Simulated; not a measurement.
**MgAu (Pm-3m): phonon inputs changed**

Which inputs matter for the phonons of MgAu (Pm-3m), and which break the run?

Program: an electronic-structure code. Level of theory: DFT PBEsol, scalar-relativistic, plane waves, PAW. Results are calculated unless marked as measured.

The database entry behind the starting cell differs from later determinations by our own check (0.1 to 0.3 % short, probably kX units), so it need not match the best structure at ambient conditions.

## Step 1: Set-up

It takes space group Pm-3m (No. 221, cubic). The conventional cell has a = 3.259 Å, b = 3.259 Å, c = 3.259 Å, α = 90.00°, β = 90.00°, γ = 90.00°. Nearest to Mg lie 8 Au at 2.82 Å. Nearest to Au lie 8 Mg at 2.82 Å. Farther neighbours are not listed.

## Step 2: Modes at Γ

The cell comes from relaxations at this level that are not shown. The zone centre comes first: it holds the modes that light can see, as far as symmetry allows. No field response is asked, since the mesh shows no gap.

Contents of input.yaml:

```yaml
crystal:
  lattice:
    - [3.2586978405, 0.0, 0.0]
    - [0.0, 3.2586978405, 0.0]
    - [0.0, 0.0, 3.2586978405]
  atoms:
    - { symbol: Mg, position: [0.5, 0.5, 0.5] }
    - { symbol: Au, position: [0.0, 0.0, 0.0] }
kpoints:
  mp_grid: { grid: [12, 12, 12] }
hamiltonian:
  xc: pbesol
scf:
  occupations: { method: methfessel_paxton, width: 0.15 }
output:
  eigenvalues: true
phonons:
  method: dfpt
```

On the command line:

```sh
$ dft run input.yaml --threads 4 --pin off --max-ram 7168MiB --backend cpu --events-out ev --progress --plain --runs-dir out
```

Numbers of over 12 decimals in the logs are rounded to 6 here.

What it wrote:

```text
Engine: dft, aarch64-unknown-linux-gnu
Pseudopotentials: kind: paw
Pseudopotential: Mg, paw, valence charge 10, recommended cutoff 420 eV (normal), Mg.paw
Pseudopotential: Au, paw, valence charge 19, recommended cutoff 420 eV (normal), Au.paw
Functional definition: PBEsol
  exchange = pbesol_x
  correlation = pbesol_c
Crystal: 2 atoms, lattice volume = 34.604 Å³
Basis set: ecut = 420 eV, 691 PW (Γ), exchange–correlation on 48×48×48 points (8 copies of the dense FFT grid, shifted against one another)
Bands: 19, of which v1, the nominal top of the filled ones, is band 15 counted from 1 (14 counted from 0)
Symmetry: 48 space group operations
k-points: 196 of 1728 (irreducible under 8 space group operations, time reversal used)
Non-local potential: Mg, projectors of the file, l = 0: 3, l = 1: 2, l = 2: 1
Non-local potential: Au, projectors of the file, l = 0: 3, l = 1: 2, l = 2: 2, l = 3: 1
PAW form: soft (Blöchl's): semilocal exchange-correlation on the pseudo side does not see the compensation charge
PAW frozen core: Mg, regenerated for the run's functional, and the local potential with it (the file was generated under x = pbe(κ = 0.804, μ = 0.219515), c = pbe(β = 0.066725))
PAW frozen core: Au, regenerated for the run's functional, and the local potential with it (the file was generated under x = pbe(κ = 0.804, μ = 0.219515), c = pbe(β = 0.066725))
PAW one-centre angular grid: Mg, 110 points (default); XC on 64 Gauss nodes
PAW one-centre angular grid: Au, 590 points (default); XC on 64 Gauss nodes
Initial density: superposition of atomic densities (neutral atoms: chi_scale 0, normalization atom), corrected by the library's trained network
Initial wavefunctions: pseudopotential atomic-orbital guess
Functional: x = pbesol(κ = 0.804, μ = 0.123457), c = pbesol(β = 0.046)
SCF iter   1: F=—  HF=-14920.345562 eV  |F-HF|=—  |Δ(HF+E_count)|=         —  Δρ=3.58e-3  dr2=3.10e-3  ethr=1.77e-3  ⟨swp⟩=4.9  Hψ=15233  notcnv=0
preconditioner: auto → none  [metal: Δε(μ)=0.077 eV  Ē_g=10.909 eV  σ=0.150 eV  W_gap=0.41  n_scr=6 (ndim 8)  ℏωp=22.8 eV  f_vac=0.000  D(μ)=0.71/eV (n_scr^D=0)  sad-step TF]
SCF iter   2: F=—  HF=-14920.345291 eV  |F-HF|=—  |Δ(HF+E_count)|=   2.71e-4  S|Δr|=    0.00e0  Δρ=1.52e-3  dr2=5.66e-4  ethr=1.07e-5  ⟨swp⟩=2.9  Hψ=7659  notcnv=0
SCF iter   3: F=—  HF=-14920.345053 eV  |F-HF|=—  |Δ(HF+E_count)|=   2.38e-4  S|Δr|=    0.00e0  Δρ=4.53e-4  dr2=6.72e-5  ethr=1.95e-6  ⟨swp⟩=2.0  Hψ=5760  notcnv=0
SCF iter   4: F=—  HF=-14920.345042 eV  |F-HF|=—  |Δ(HF+E_count)|=   1.10e-5  S|Δr|=    0.00e0  Δρ=2.46e-4  dr2=2.60e-5  ethr=2.32e-7  ⟨swp⟩=2.0  Hψ=4934  notcnv=0
SCF iter   5: F=—  HF=-14920.345034 eV  |F-HF|=—  |Δ(HF+E_count)|=   7.89e-6  S|Δr|=    0.00e0  Δρ=9.07e-5  dr2=3.42e-6  ethr=8.98e-8  ⟨swp⟩=2.1  Hψ=4713  notcnv=0
SCF iter   6: F=—  HF=-14920.345030 eV  |F-HF|=—  |Δ(HF+E_count)|=   4.67e-6  S|Δr|=    0.00e0  Δρ=1.26e-5  dr2=6.91e-8  ethr=1.18e-8  ⟨swp⟩=2.1  Hψ=4911  notcnv=0
SCF iter   7: F=—  HF=-14920.345029 eV  |F-HF|=—  |Δ(HF+E_count)|=   4.89e-7  S|Δr|=    0.00e0  Δρ=1.10e-6  dr2=2.90e-10  ethr=2.38e-10  ⟨swp⟩=2.0  Hψ=6164  notcnv=0
SCF iter   8: F=—  HF=-14920.345029 eV  |F-HF|=—  |Δ(HF+E_count)|=  4.18e-11  S|Δr|=    0.00e0  Δρ=3.23e-7  dr2=1.53e-11  ethr=1.00e-12  ⟨swp⟩=2.1  Hψ=5083  notcnv=0
SCF iter   9: F=-14920.345029 eV  HF=-14920.345029 eV  |F-HF|=1.82e-12  |Δ(HF+E_count)|=  5.46e-12  S|Δr|=    0.00e0  Δρ=1.90e-8  dr2=5.10e-14  ethr=1.00e-12  ⟨swp⟩=5.9  Hψ=15120  notcnv=0
SCF 1 converged in 9 iterations: F = -14920.345029 eV  dr2 = 5.10e-14
  greatest PAW one-centre occupation: 1.001 electrons in one spin orbital (limit 2), on the Au atom at site 1 (counted from 0), in its partial waves of l = 0
DFPT response loops at Γ: preconditioner auto → Kerker (q_TF=auto, 2.649 Å⁻¹) (partly filled bands, converged f_vac=0.000); β = 1.00, the filter's whole step (`scf.mixing.beta` (0.50) is not read by the response loops under this deck's `scf.mixing.preconditioner`; to damp them name `kerker` or `kerker_dos`, under which they read `scf.mixing.beta`, and type it under 1.00, their step now; both keys bind the ground state too); Broyden in place of MSR1
SCF converged after 9 iterations
Stability not checked: this state was not tested for a lower state beside it, because cold or Methfessel-Paxton smearing, or corrected tetrahedra, fill the levels in a way that the test cannot read (fill_not_monotonic; see scf.lower_state_search)
Free energy (F): -14920.345029 eV
Harris-Foulkes:  -14920.345029 eV  (|F-HF|=1.82e-12)
Internal energy: -14920.344146 eV  (E = F + TS)
E sigma→0 (E₀):  -14920.344809 eV
Entropy (-TS):   -0.000883 eV (-0.441 meV/atom)
Fermi energy:    14.173003 eV
Step filling:    the computed levels leave a gap of 0.0000 eV = 0.0 smearing widths at the electron count; against every level under it full and every level over it empty, smearing changes F+E_penalty+E_count by -0.463 meV and its σ→0 estimate by -0.242 meV
--- Per-component energies (eV) ---
  E_band       = -608.927650
  E_kinetic    = 681.924046
  E_local      = -3456.896222  (includes V_loc(G=0)·N_el)
  E_nonlocal   = 171.129343
  E_hartree    = 1348.925757
  E_xc         = -256.742824
  E_vxc        = -313.755223  (∫ρ·V_xc dr)
  E_paw        = -9845.861142  (= ΣΔE_a)
  E_vpaw       = -389.182468  (= ΣTr[D̂ρ^β])
  E_aug_tail   = 0.001369  (compensation charges beyond the density's cutoff)
  E_ewald      = -3563.192816
  E_core_change = 0.368341  (= ΣΔE_core)
  E_smearing   = -0.000883  (= −TS)
  E_closure    = 0.000000  (closes the sum)
  Σ components = -14920.345029   (vs F -14920.345029, Δ=0.00e0)
--- Band table (eV; the first three rows and the last of 196) ---
  k-point 0: bands = [... 11 lower, 10.2097, 10.2097, 10.2097, 19.6387, 19.6387, 19.6387, 23.1599, 23.1599]
  k-point 1: bands = [... 11 lower, 10.1565, 10.1565, 10.2156, 18.6931, 19.7919, 19.7919, 23.0585, 23.6247]
  k-point 2: bands = [... 11 lower, 10.0165, 10.0165, 10.2318, 16.9938, 20.2272, 20.2272, 22.7845, 23.9846]
  k-point 195: bands = [... 11 lower, 10.9844, 10.9844, 16.1927, 16.1927, 16.1927, 16.7884, 19.0734, 20.3145]
--- Phonons (Γ-DFPT): 2 representative perturbations + reference, on 196 of 1728 k-points (Σ response iterations 7) ---
  k mesh reduced under 8 symmetry operations, with k and −k counted as one. Each operation leaves every solved perturbation unchanged. A smaller set is not used because it would not reduce the number of displacements times k-points to solve
  ASR residual: 9.849e-6 → 0.000e0 eV/Å²; symmetrization residual: 2.872e-6 eV/Å²
  ASR residual per site (eV/Å²): 9.85e-6 6.72e-6
  Γ frequencies (cm⁻¹): 0.00 0.00 0.00 204.86 204.86 204.86
  non-analytic LO–TO correction: not included (Born effective charges unavailable; polar crystals: no LO–TO splitting at Γ)
```

The job ended after 9.7 s (4 threads of Arm Neoverse V1, shared host; peak memory 0.6 GiB; 36 s of CPU time).

Numbers from this step:

```
volume per atom                                         : 17.30 Å³
gap on the k-mesh                                       : 0 eV
sum-rule residual before enforcement                    : 9.85e-6 eV/Å²
point group                                             : m-3m
highest optical mode at the zone centre (no LO-TO term) : 204.9 cm⁻¹
lowest optical zone-centre mode                         : 204.9 cm⁻¹
```

Patterns of degenerate modes are one choice out of their space. The modes at Γ (shares of kinetic energy by element, %):

```tsv
mode	frequency (cm⁻¹)	symmetry	Mg %	Au %
1	0.0	acoustic	11	89
2	0.0	acoustic	11	89
3	0.0	acoustic	11	89
4	204.9	T1u	89	11
5	204.9	T1u	89	11
6	204.9	T1u	89	11
```

Displacements in mode 4 (204.9 cm⁻¹), the largest set to 1:
```
Mg1  0.00  1.00 -0.44
Au2  0.00 -0.12  0.05
```

Before it was imposed, the acoustic sum rule was missed by 9.8e-6 eV/Å². Small misses are needed for a sound result but don't prove that mesh and cutoff are converged. The lowest optical mode is real, 205 cm⁻¹.

## Step 3: Phonons on a q mesh

Stability and thermal properties need the whole zone. Linear response on a 4×4×4 q mesh gives force constants as far as a supercell of that size would.

input.yaml, as its differences from that of step 2:

```diff
@@ -18 +18,8 @@
   method: dfpt
+  qmesh: [4, 4, 4]
+  temperatures: { t_max: 1000, t_step: 50 }
+  qpath:
+    path:
+      - [[0.0, 0.0, 0.0], [0.0, 0.5, 0.0], [0.5, 0.5, 0.0], [0.0, 0.0, 0.0], [0.5, 0.5, 0.5], [0.0, 0.5, 0.0]]
+      - [[0.5, 0.5, 0.5], [0.5, 0.5, 0.0]]
+    npoints: 10
```

What it wrote:

```text
[...]
Crystal: 2 atoms, lattice volume = 34.604 Å³
Basis set: ecut = 420 eV, 691 PW (Γ), exchange–correlation on 48×48×48 points (8 copies of the dense FFT grid, shifted against one another)
Bands: 19, of which v1, the nominal top of the filled ones, is band 15 counted from 1 (14 counted from 0)
Symmetry: 48 space group operations
k-points: 84 of 1728
[...]
SCF iter   1: F=—  HF=-14920.345547 eV  |F-HF|=—  |Δ(HF+E_count)|=         —  Δρ=3.58e-3  dr2=3.11e-3  ethr=1.77e-3  ⟨swp⟩=4.9  Hψ=6547  notcnv=0
[...]
SCF iter   9: F=-14920.345029 eV  HF=-14920.345029 eV  |F-HF|=3.64e-12  |Δ(HF+E_count)|=  3.64e-12  S|Δr|=    0.00e0  Δρ=1.74e-8  dr2=4.17e-14  ethr=1.00e-12  ⟨swp⟩=6.2  Hψ=6539  notcnv=0
SCF 1 converged in 9 iterations: F = -14920.345029 eV  dr2 = 4.17e-14
[...]
phonons: the bands overlap, so this run is a metal and interpolates without the dipole-dipole term. If the crystal is really an insulator or semiconductor, its LO-TO splitting is missing
NSCF: frozen V_eff on 84 k-points
[...]
DFPT response loops at q = (0, 0, 0) (fractional): preconditioner auto → Kerker (q_TF=auto, 2.649 Å⁻¹) (partly filled bands, converged f_vac=0.000); β = 1.00, the filter's whole step (`scf.mixing.beta` (0.50) is not read by the response loops under this deck's `scf.mixing.preconditioner`; to damp them name `kerker` or `kerker_dos`, under which they read `scf.mixing.beta`, and type it under 1.00, their step now; both keys bind the ground state too); Broyden in place of MSR1
[...]
SCF converged after 9 iterations
[...]
Free energy (F): -14920.345029 eV
[...]
Internal energy: -14920.344146 eV  (E = F + TS)
E sigma→0 (E₀):  -14920.344809 eV
Entropy (-TS):   -0.000883 eV (-0.441 meV/atom)
Fermi energy:    14.173003 eV
[...]
--- Band table (eV; the first three rows and the last of 84) ---
  k-point 0: bands = [... 11 lower, 10.2097, 10.2097, 10.2097, 19.6387, 19.6387, 19.6387, 23.1599, 23.1599]
  k-point 1: bands = [... 11 lower, 10.1565, 10.1565, 10.2156, 18.6931, 19.7919, 19.7919, 23.0585, 23.6247]
  k-point 2: bands = [... 11 lower, 10.0165, 10.0165, 10.2318, 16.9938, 20.2272, 20.2272, 22.7845, 23.9846]
  k-point 83: bands = [... 11 lower, 10.9844, 10.9844, 16.1927, 16.1927, 16.1927, 16.7884, 19.0734, 20.3145]
--- Phonons (Γ-DFPT): 2 representative perturbations + reference (Σ response iterations 7) ---
  ASR residual: 9.034e-6 → 0.000e0 eV/Å²; symmetrization residual: 4.101e-6 eV/Å²
  ASR residual per site (eV/Å²): 9.03e-6 6.94e-6
  Γ frequencies (cm⁻¹): 0.00 0.00 0.00 204.86 204.86 204.86
--- Phonons (arbitrary-q DFPT): 10 irreducible q on the 4×4×4 mesh ---
  q = [0.0000, 0.0000, 0.0000] (star 1, of the zone-centre solve; hermiticity 2.46e-6, symmetrization 1.55e-12): -0.00 0.00 0.00 204.86 204.86 204.86
  q = [0.0000, 0.0000, 0.2500] (star 6, 4 solved perturbations in 1848 linear systems a pass and spin channel, the states on 588 of 1728 k-point pairs; hermiticity 3.58e-6, symmetrization 2.18e-12): 50.71 50.71 62.06 206.41 206.41 245.86
[...]
q = [0.0000, 0.2500, -0.5000] (star 12, 6 solved perturbations on 588 of 1728 k-point pairs; hermiticity 1.13e-6, symmetrization 2.59e-14): 51.31 56.03 68.41 201.95 234.94 271.94
[...]
sum rule: each row above includes the acoustic sum rule's correction from the zone centre's row sums; it moved no ω² by more than (0.32 cm⁻¹)²
  mesh force constants: q→R imaginary residual 3.09e-18; ASR residual 9.034e-6 → 0.000e0 eV/Å²; symmetrization residual 2.665e-15 eV/Å²
  interpolated dispersion: 62 rows × 6 modes
  density of states and harmonic sums: on the 20×20×20 q-mesh, interpolated from the force constants of a 4×4×4 supercell (no non-analytic term)
  largest difference from the sums on the solved wave vectors: F 1.29e-2 eV, S 1.69e-5 and C_V 4.01e-6 eV/K
  zero-point energy: 0.054037 eV/cell   skipped modes (ω ≤ 0): 3   left out of the sums: 6.25e-5 of the cell's modes: C_V's classical limit lies that fraction below 3 k_B per atom; for a crystal, a wire or a layer, F and S can be off by more, and a phonons.interpolated_qmesh denser along its periods is the remedy for the sampling
```

Wall time 4.7 min (4 threads); peak memory 1.6 GiB.

Numbers from this step:

```
sum-rule residual before enforcement                       : 9.03e-6 eV/Å²
lowest frequency on the path                               : 0 cm⁻¹
highest frequency on the path or at a solved wavevector    : 279 cm⁻¹
mean frequency                                             : 145.3 cm⁻¹
Debye temperature (second moment)                          : 320 K
logarithmic mean frequency                                 : 111.8 cm⁻¹
lowest mode on the q mesh (acoustic modes at Γ apart)      : 25.6 cm⁻¹
zero-point energy per atom                                 : 27.02 meV
heat capacity at 300 K                                     : 23.61 J/(mol atoms K)
vibrational entropy at 300 K                               : 41.17 J/(mol atoms K)
edges of the widest gap between branches, on path and mesh : 77.9, 194.8 cm⁻¹
```

Frequencies (cm⁻¹) solved at each irreducible wavevector; negative means imaginary. Frequencies by wavevector, by row:

```tsv
q in reciprocal lattice units	star	mode 1	mode 2	mode 3	mode 4	mode 5	mode 6
0 0 0	1	0	0	0	204.9	204.9	204.9
0 0 0.25	6	50.7	50.7	62.1	206.4	206.4	245.9
0 0 -0.5	3	66.7	66.7	77.9	208.6	208.6	279
0 0.25 0.25	12	25.6	61.7	71.7	203.9	233.2	247.7
0 0.25 -0.5	12	51.3	56	68.4	201.9	234.9	271.9
0 -0.5 -0.5	3	33.4	33.4	67.9	194.8	257.6	257.6
0.25 0.25 0.25	8	48.4	48.4	67.7	234.8	234.8	241.7
0.25 0.25 -0.5	12	48.6	50.8	60.8	230.4	235.3	265.5
0.25 -0.5 -0.5	6	53.4	53.4	61.4	230.4	260.1	260.1
-0.5 -0.5 -0.5	1	62.2	62.2	62.2	258.5	258.5	258.5
```

Symmetry leaves 10 wavevectors to solve. The lowest mode among them, the acoustic zeros apart, lies at q = (0, 0.25, 0.25) and is real, 25.6 cm⁻¹.

## Step 4: Test: a path without a q mesh

The change under test: a path without a q mesh. Against the base run the input also has a cap on SCF iterations.

input.yaml, the sections that differ from step 3:

```yaml
scf:
  occupations: { method: methfessel_paxton, width: 0.15 }
  max_iter: 80
phonons:
  method: dfpt
  qpath: { path: [[0, 0, 0], [0.5, 0, 0]], npoints: 10 }
# crystal, kpoints, hamiltonian, output: as in step 3
```

What it wrote:

```text
Error: invalid value for `phonons.qpath`: set with method: dfpt but no qmesh — the dispersion is interpolated from the force constants that qmesh's solves give; without qmesh the run has at most the zone centre's force constants, and it interpolates nothing from them; set qmesh ([4, 4, 4], say), the mesh of wave vectors that is solved, alongside qpath
```

Run time: 0.01 s. Hardware: 4 threads; peak memory 0.15 GiB.

The input was rejected at the start.

The program's message: “Error: invalid value for `phonons.qpath`: set with method: dfpt but no qmesh — the dispersion is interpolated from the force constants that qmesh's solves give; without qmesh the run has at most the z …”

The fault put into the input: a path without a q mesh.

## Step 5: Test: first element's mass doubled

The change under test: first element's mass doubled. Force constants stay, and frequencies scale with the masses. Against the base run the input also has a 2×2×2 q mesh.

input.yaml, the sections that differ from step 4:

```yaml
scf:
  occupations: { method: methfessel_paxton, width: 0.15 }
phonons:
  method: dfpt
  qmesh: [2, 2, 2]
  temperatures: { t_max: 1000, t_step: 50 }
  qpath:
    path:
      - [[0.0, 0.0, 0.0], [0.0, 0.5, 0.0], [0.5, 0.5, 0.0], [0.0, 0.0, 0.0], [0.5, 0.5, 0.5], [0.0, 0.5, 0.0]]
      - [[0.5, 0.5, 0.5], [0.5, 0.5, 0.0]]
    npoints: 10
  masses: [{ species: Mg, mass: 48.61 }]
# crystal, kpoints, hamiltonian, output: as in step 4
```

What it wrote:

```text
[...]
Crystal: 2 atoms, lattice volume = 34.604 Å³
Basis set: ecut = 420 eV, 691 PW (Γ), exchange–correlation on 48×48×48 points (8 copies of the dense FFT grid, shifted against one another)
Bands: 19, of which v1, the nominal top of the filled ones, is band 15 counted from 1 (14 counted from 0)
Symmetry: 48 space group operations
k-points: 84 of 1728
[...]
SCF iter   1: F=—  HF=-14920.345547 eV  |F-HF|=—  |Δ(HF+E_count)|=         —  Δρ=3.58e-3  dr2=3.11e-3  ethr=1.77e-3  ⟨swp⟩=4.9  Hψ=6547  notcnv=0
[...]
SCF iter   9: F=-14920.345029 eV  HF=-14920.345029 eV  |F-HF|=3.64e-12  |Δ(HF+E_count)|=  3.64e-12  S|Δr|=    0.00e0  Δρ=1.74e-8  dr2=4.17e-14  ethr=1.00e-12  ⟨swp⟩=6.2  Hψ=6539  notcnv=0
SCF 1 converged in 9 iterations: F = -14920.345029 eV  dr2 = 4.17e-14
[...]
SCF converged after 9 iterations
[...]
Free energy (F): -14920.345029 eV
[...]
Internal energy: -14920.344146 eV  (E = F + TS)
E sigma→0 (E₀):  -14920.344809 eV
Entropy (-TS):   -0.000883 eV (-0.441 meV/atom)
Fermi energy:    14.173003 eV
[...]
--- Band table (eV; the first three rows and the last of 84) ---
  k-point 0: bands = [... 11 lower, 10.2097, 10.2097, 10.2097, 19.6387, 19.6387, 19.6387, 23.1599, 23.1599]
  k-point 1: bands = [... 11 lower, 10.1565, 10.1565, 10.2156, 18.6931, 19.7919, 19.7919, 23.0585, 23.6247]
  k-point 2: bands = [... 11 lower, 10.0165, 10.0165, 10.2318, 16.9938, 20.2272, 20.2272, 22.7845, 23.9846]
  k-point 83: bands = [... 11 lower, 10.9844, 10.9844, 16.1927, 16.1927, 16.1927, 16.7884, 19.0734, 20.3145]
[...]
ASR residual: 6.515e-5 → 0.000e0 eV/Å²; symmetrization residual: 1.082e-5 eV/Å²
  ASR residual per site (eV/Å²): 3.78e-6 6.51e-5
  Γ frequencies (cm⁻¹): 0.00 0.00 0.00 152.61 152.61 152.61
--- Phonons (arbitrary-q DFPT): 4 irreducible q on the 2×2×2 mesh ---
[...]
interpolated dispersion: 62 rows × 6 modes
[...]
```

Run time: 47 s. Hardware: 4 threads; peak memory 0.78 GiB.

This step gave:

| Item | Value |
| --- | --- |
| sum-rule residual before enforcement | 6.51e-5 eV/Å² |
| highest frequency on the path or at a solved wavevector | 197.3 cm⁻¹ |
| mean frequency | 111.7 cm⁻¹ |
| Debye temperature (second moment) | 234 K |
| logarithmic mean frequency | 94.8 cm⁻¹ |
| highest optical mode at the zone centre (no LO-TO term) | 152.6 cm⁻¹ |
| lowest optical zone-centre mode | 152.6 cm⁻¹ |
| lowest mode on the q mesh (acoustic modes at Γ apart) | 32.43 cm⁻¹ |
| zero-point energy per atom | 20.77 meV |
| heat capacity at 300 K | 24.21 J/(mol atoms K) |
| vibrational entropy at 300 K | 44.98 J/(mol atoms K) |
| edges of the widest gap between branches, on path and mesh | 77.9, 137.8 cm⁻¹ |

Frequencies (cm⁻¹) solved at each irreducible wavevector; negative means imaginary. Frequencies by wavevector, by row:

```tsv
q in reciprocal lattice units	star	mode 1	mode 2	mode 3	mode 4	mode 5	mode 6
0 0 0	1	0	0	0	152.6	152.6	152.6
0 0 -0.5	3	66.7	66.7	77.9	147.5	147.5	197.3
0 -0.5 -0.5	3	32.4	32.4	67.9	137.8	187.6	187.6
-0.5 -0.5 -0.5	1	62.2	62.2	62.2	182.8	182.8	182.8
```

With first element's mass doubled the modes at Γ move by up to 52.2 cm⁻¹.

(Part 1 of 2 ends here.)

[Logs are printed without paths, hosts, clocks, repeated set-up lines and the standing remarks that a program may print on its own settings, such as how far it seeks lower states.]

[Hosts, paths, dates, database ids (printed as entryN), source tags and the programs' standing remarks are cut or masked in the printed files.]
